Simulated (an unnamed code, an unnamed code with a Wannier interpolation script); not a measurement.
# Settings in Wannier-interpolated G0W0: AlHO2 (Pmn2_1), part 2 of 2

How do the Wannier model and the GW settings move the interpolated bands of AlHO2 (Pmn2_1)?

unnamed code; maximally localised Wannier functions, LDA, plane waves, PAW. Known limits of the many-body steps: not at the basis limit; coarse k mesh.

So far. Step 4 (Wannier model on 6×4×4): Near the gap the model misses directly solved bands by 10.0 meV r.m.s. and by 90 meV at most in the window tested. This tests the starting bands, not the corrections carried with them.

## 5. A faulty Wannier input

Contents of input.yaml:

```yaml
crystal:
  lattice:
    - [2.83203, 0.0, 0.0]
    - [0.0, 4.22417, 0.0]
    - [0.0, 0.0, 4.71247]
  atoms:
    - { symbol: Al, position: [0.0, 0.7251, 0.0] }
    - { symbol: Al, position: [0.5, 0.2749, 0.5] }
    - { symbol: H, position: [0.0, 0.8002, 0.4834] }
    - { symbol: H, position: [0.5, 0.1998, 0.9834] }
    - { symbol: O, position: [0.0, 0.5013, 0.656] }
    - { symbol: O, position: [0.5, 0.4987, 0.156] }
    - { symbol: O, position: [0.0, 0.0008, 0.353] }
    - { symbol: O, position: [0.5, 0.9992, 0.853] }
kpoints:
  mp_grid: { grid: [6, 4, 4] }
hamiltonian:
  xc: lda
scf:
  occupations: { method: fixed }
  n_extra_bands: 30
output:
  wannier:
    kmesh: [6, 4, 4]
    projections: [{ species: O, l: p, shell: 2 }]
    minimise: true
    write_hr: true
    seedname: w
    conv_tol: 1.0e-07
    max_iter: 4000
    disentanglement:
      window: [-1.53, 28.91]
      frozen_window: [-1.53, 16.42]
      conv_tol: 1.0e-08
```

Command:

```bash
dft run input.yaml --threads 4 --pin off --max-ram 18432MiB --backend cpu --events-out ev --progress --plain --runs-dir out
```

Numbers of over 12 decimals in the logs are rounded to 6 here.

Log:

```text
scf.n_extra_bands = 30 over 16 filled bands (N_el = 32.0): the run solves 46 bands
Engine: dft, aarch64-unknown-linux-gnu
Pseudopotentials: kind: paw
Pseudopotential: Al, paw, valence charge 3, recommended cutoff 420 eV (normal), Al.paw
Pseudopotential: H, paw, valence charge 1, recommended cutoff 420 eV (normal), H.paw
Pseudopotential: O, paw, valence charge 6, recommended cutoff 420 eV (normal), O.paw
Functional definition: SPW92
  exchange = slater_x
  correlation = pw_c
Crystal: 8 atoms, lattice volume = 56.375 Å³
Basis set: ecut = 420 eV, 1113 PW (Γ)
Bands: 46, of which v1, the nominal top of the filled ones, is band 16 counted from 1 (15 counted from 0)
Symmetry: 4 space group operations
Space group: Pmn21 (ITA 31), of the structure as read, at distance tolerance 3.8e-5 Å
k-points: 36 of 96 (time reversal used)
Non-local potential: Al, projectors of the file, l = 0: 2, l = 1: 2, l = 2: 1
Non-local potential: H, projectors of the file, l = 0: 2, l = 1: 1
Non-local potential: O, projectors of the file, l = 0: 2, l = 1: 2, l = 2: 1
PAW form: soft (Blöchl's): semilocal exchange-correlation on the pseudo side does not see the compensation charge
PAW frozen core: Al, regenerated for the run's functional, and the local potential with it (the file was generated under x = pbe(κ = 0.804, μ = 0.219515), c = pbe(β = 0.066725))
PAW frozen core: O, regenerated for the run's functional, and the local potential with it (the file was generated under x = pbe(κ = 0.804, μ = 0.219515), c = pbe(β = 0.066725))
PAW one-centre angular grid: Al, 110 points (default); XC on 64 Gauss nodes
[...]
SCF converged after 7 iterations
Free energy (F): -3287.373830 eV
Harris-Foulkes:  -3287.373830 eV  (|F-HF|=9.50e-11)
Internal energy: -3287.373830 eV  (E = F + TS)
E sigma→0 (E₀):  -3287.373830 eV
Fermi energy:    6.451662 eV
--- Per-component energies (eV) ---
  E_band       = -9.911804
  E_kinetic    = 789.556279
  E_local      = -1359.683442  (includes V_loc(G=0)·N_el)
  E_nonlocal   = 222.205810
  E_hartree    = 479.632414
  E_xc         = -391.860562
  E_vxc        = -461.926364  (∫ρ·V_xc dr)
  E_paw        = -1478.623624  (= ΣΔE_a)
  E_vpaw       = -159.337025  (= ΣTr[D̂ρ^β])
  E_aug_tail   = 0.008197  (compensation charges beyond the density's cutoff)
  E_ewald      = -1549.108022
  E_core_change = 0.499119  (= ΣΔE_core)
  E_smearing   = -0.000000  (= −TS)
  E_closure    = -0.000000  (closes the sum)
  Σ components = -3287.373830   (vs F -3287.373830, Δ=0.00e0)
--- Band table (eV; the first three rows and the last of 36) ---
  k-point 0: bands = [... 12 lower, 5.4135, 5.8752, 6.2388, 6.4517, 12.4173, 15.3862, 15.5326, 16.9966, ... 26 higher]
  k-point 1: bands = [... 12 lower, 5.5053, 5.6676, 5.8683, 6.0467, 13.3383, 15.7092, 16.3698, 16.7732, ... 26 higher]
  k-point 2: bands = [... 12 lower, 5.5216, 5.5216, 5.7137, 5.7137, 15.0144, 15.0144, 17.2107, 17.2107, ... 26 higher]
  k-point 35: bands = [... 12 lower, 4.4621, 4.4621, 5.6902, 5.6902, 15.8526, 15.8526, 16.3614, 16.3614, ... 26 higher]
WARN: one of the run's output files is refused, and neither it nor the files that depend on it are written in full: <dir> frozen window holds 15 > num_wann = 12 bands at ik = 0 (ik counts from 0, the k-points of the .win, .mmn and .eig files from 1)
Error: <dir> frozen window holds 15 > num_wann = 12 bands at ik = 0 (ik counts from 0, the k-points of the .win, .mmn and .eig files from 1)
```

Wall time 4.7 s (4 threads of Arm Neoverse V1, shared host); peak memory 0.4 GiB.

The run ended with an error after its SCF cycle had converged; no result of it is taken.

The program's message: “Error: <dir> frozen window holds 15 > num_wann = 12 bands at ik = 0 (ik counts from 0, the k-points of the .win, .mmn and .eig files from 1)”

The fault put into this input: trial orbitals that do not span the target bands.

## 6. G0W0: 6×4×4 mesh, 212 empty bands, screening to 140 eV

Now the one-shot GW correction: screening in the RPA, then the self-energy of the levels asked for.

This step: G0W0 on LDA, plane waves, PAW.

input.yaml, the sections that differ from step 5:

```yaml
scf:
  occupations: { method: fixed }
gw:
  n_empty_bands: 212
  ecut_chi: 140.0
  qp_bands: [v12, c4]
  screening: { model: contour_deformation }
# crystal, kpoints, hamiltonian: as in step 5
# output: removed
```

Log:

```text
[...]
Crystal: 8 atoms, lattice volume = 56.375 Å³
Basis set: ecut = 420 eV, 1113 PW (Γ)
Bands: 24, of which v1, the nominal top of the filled ones, is band 16 counted from 1 (15 counted from 0)
Symmetry: 4 space group operations
[...]
k-points: 36 of 96 (time reversal used)
[...]
0    12      5.2944   -26.6298     4.4029   -20.8847  0.8037     3.9393     3.9521  root
[...]
35    17     15.8526    -9.6358    -4.5297   -16.0866  0.8473    17.7943    17.7736  root
    35    18     15.8526    -9.6358    -4.5297   -16.0866  0.8473    17.7943    17.7736  root
    35    19     16.3614    -7.6082    -4.4667   -13.6908  0.8515    17.9916    17.9773  root
    35    20     16.3614    -7.6082    -4.4667   -13.6908  0.8515    17.9916    17.9773  root
[key lines of the parts left out:]
SCF converged after 7 iterations
Free energy (F): -3287.373830 eV
Fermi energy:    6.451663 eV
```

The job ended after 8.7 min (4 threads; peak memory 0.93 GiB).

The G0W0 gap on the mesh is 8.666 eV.

## 7. G0W0: 3×2×2 mesh, 212 empty bands, screening to 140 eV

Changes to input.yaml since step 6:

```diff
@@ -15,3 +15,3 @@
 kpoints:
-  mp_grid: { grid: [6, 4, 4] }
+  mp_grid: { grid: [3, 2, 2] }
 hamiltonian:
```

Log:

```text
[...]
Crystal: 8 atoms, lattice volume = 56.375 Å³
Basis set: ecut = 420 eV, 1113 PW (Γ)
Bands: 24, of which v1, the nominal top of the filled ones, is band 16 counted from 1 (15 counted from 0)
Symmetry: 4 space group operations
[...]
k-points: 8 of 12
[...]
0    12      5.3098   -26.7806     4.5439   -20.8850  0.8005     3.9441     3.9582  root
[...]
7    17     16.1791   -10.0208    -4.7050   -16.6795  0.8391    18.1579    18.1328  root
     7    18     16.1791   -10.0208    -4.7050   -16.6795  0.8391    18.1579    18.1328  root
     7    19     16.6824    -8.1532    -4.6376   -14.4378  0.8422    18.3468    18.3294  root
     7    20     16.6824    -8.1532    -4.6376   -14.4378  0.8422    18.3468    18.3294  root
[key lines of the parts left out:]
SCF converged after 7 iterations
Free energy (F): -3287.299872 eV
Fermi energy:    6.466164 eV
```

It took 18 s on 4 threads; peak memory 0.81 GiB.

The G0W0 gap on the mesh is 8.663 eV.

## 8. G0W0: 6×4×4 mesh, 98 empty bands, screening to 84 eV, plasmon pole

Changes to input.yaml since step 7:

```diff
@@ -15,3 +15,3 @@
 kpoints:
-  mp_grid: { grid: [3, 2, 2] }
+  mp_grid: { grid: [6, 4, 4] }
 hamiltonian:
@@ -21,5 +21,5 @@
 gw:
-  n_empty_bands: 212
-  ecut_chi: 140.0
+  n_empty_bands: 98
+  ecut_chi: 84
   qp_bands: [v12, c4]
-  screening: { model: contour_deformation }
+  screening: { model: godby_needs }
```

Log:

```text
[...]
Crystal: 8 atoms, lattice volume = 56.375 Å³
Basis set: ecut = 420 eV, 1113 PW (Γ)
Bands: 24, of which v1, the nominal top of the filled ones, is band 16 counted from 1 (15 counted from 0)
Symmetry: 4 space group operations
[...]
k-points: 36 of 96 (time reversal used)
[...]
0    12      5.2944   -26.6298     4.6906   -20.8847  0.8164     4.2343     4.2399  root
[...]
35    17     15.8526    -9.6358    -4.3453   -16.0866  0.8547    17.9760    17.9580  root
    35    18     15.8526    -9.6358    -4.3453   -16.0866  0.8547    17.9760    17.9580  root
    35    19     16.3614    -7.6082    -4.2804   -13.6908  0.8587    18.1759    18.1636  root
    35    20     16.3614    -7.6082    -4.2804   -13.6908  0.8587    18.1759    18.1636  root
[key lines of the parts left out:]
SCF converged after 7 iterations
Free energy (F): -3287.373830 eV
Fermi energy:    6.451663 eV
```

Run time: 2.4 min. Hardware: 4 threads; peak memory 0.52 GiB.

The G0W0 gap on the mesh is 8.393 eV.

## 9. Interpolated results

Times are wall times on 4 threads of Arm Neoverse V1, shared host, good to a factor of about two.

```tsv
GW mesh	empty bands	cutoff (eV)	frequency	gap on mesh (eV)	gap over zone (eV)	direct gap (eV)	valence width (eV)	GW time
6×4×4	212	140	contour deformation	8.666	8.666	8.666	8.465	8.7 min
3×2×2	212	140	contour deformation	8.663	8.671	8.671	8.471	18 s
6×4×4	98	84	plasmon pole	8.393	8.393	8.393	8.744	2.4 min
```

## 10. Outcome

```yaml
6x4x4_mesh_212_empty_bands_screening_to_140_ev: 8.67 eV
3x2x2_mesh_212_empty_bands_screening_to_140_ev: 8.67 eV
6x4x4_mesh_98_empty_bands_screening_to_84_ev_plasmon_pole: 8.39 eV
```

The largest change, −0.27 eV in the gap over the zone, comes with 6×4×4 mesh, 98 empty bands, screening to 84 eV, plasmon pole. The first run is a reference, not a converged one, and where a row moves several settings no single cause can be named. Rows on another GW mesh add that mesh's corrections to the bands of the one model. With 3×2×2 mesh, 212 empty bands, screening to 140 eV the gap over the zone moves by +0.005 eV and that on the mesh by −0.004 eV. With 6×4×4 mesh, 98 empty bands, screening to 84 eV, plasmon pole the gap over the zone moves by −0.27 eV and that on the mesh by −0.27 eV. Gaps over the zone and on the mesh differ where an edge lies off the mesh, or where a GW run starts from another density: the starting gap over the zone is 5.966 eV, on the GW meshes it is 5.966 eV and 5.958 eV. The 6×4×4 mesh is coarse for this cell (its supercell is 17 Å along the shortest edge). The RPA ε∞ on it, from the LDA start, is 2.98, 3.10 and 3.24; such meshes misread the long-range screening, most where the gap is narrow.

[Paths, hosts, dates, memory and timing lines, banners, echoed tables and standing remarks are left out of the program output.]

[Logs are printed without paths, hosts, clocks, repeated set-up lines and the standing remarks that a program may print on its own settings, such as how far it seeks lower states.]

[Runs of the session that timed out or met a known fault of the program may be left out.]

[Hosts, paths, dates, database ids (printed as entryN), source tags and the programs' standing remarks are cut or masked in the printed files.]
